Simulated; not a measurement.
Computed results, one entry a study.

## Forces and charges in glassy 52SiO2-27Al2O3-10ZnO-10SrO (mol %) (4167 atoms)

The cell holds 4167 atoms: 651 Si, 676 Al, 131 Zn, 131 Sr and 2578 O. Cell: a = 37.281 Å, b = 37.281 Å, c = 37.281 Å, α = 90.0°, β = 90.0°, γ = 90.0°. 4167 atoms (651 Si, 676 Al, 131 Zn, 131 Sr, 2578 O) placed at random at 2.91 g/cm^3, melted at 4000 K for 10 ps at fixed volume with the Morse and Coulomb pair potential with partial charges (Pedone, Malavasi, Menziani, Cormack and Segre, J. Phys. Chem. B 110, 11780 (2006)). Quenched from 4000 K to 300 K at 1000 K/ps and fixed volume, held 10 ps at zero pressure, then minimised at fixed cell.

| Property | Result |
| --- | --- |
| method | Kohn-Sham DFT, PBE, PAW (set soft_2), localised support functions (medium) (and 2 further levels or steps) |
| program | unnamed code |
| settings of one run | cutoff 464 eV, 1×1×1 k-mesh, Fermi-Dirac occupations, smearing width 0.025 eV, threads 32, repeats 1×1×1, support accuracy medium, density matrix full, support spacing 0.183426 Å, support radius 3.57742 Å, PAW set soft 2 |
| cost | 3 runs, 9.4 min in all on 1 × NVIDIA GB200 with 32 threads of Arm Neoverse V2, shared host (the runs of this entry) |
| notes | One k-point samples the zone, so gaps and level spacings can miss the band edges. The program’s warnings: band table not solved further, symmetry auto disabled and xc potential rough in thin density. |
| free energy per atom | -754.4493 eV/atom |
| pressure | 8.323 GPa |
| r.m.s. force component | 0.7897 eV/Å |
| spacing of highest filled and lowest empty level | 1.385 eV |
| wall time of the 3 DFT runs | 9.4 min |

Between filled and empty levels lie 1.38 eV (at Γ alone); a semilocal functional tends to put such gaps too low. In a disordered cell it changes from sample to sample, and tail or defect levels can set it. With the cutoffs above, 80 % of Al atoms have 4, 52 % of O atoms have 3, all Si atoms have 4 and 31 % of Sr atoms have 6 bonded neighbours.

[Hosts, paths, dates, database ids (printed as entryN), source tags and the programs' standing remarks are cut or masked in the printed files.]
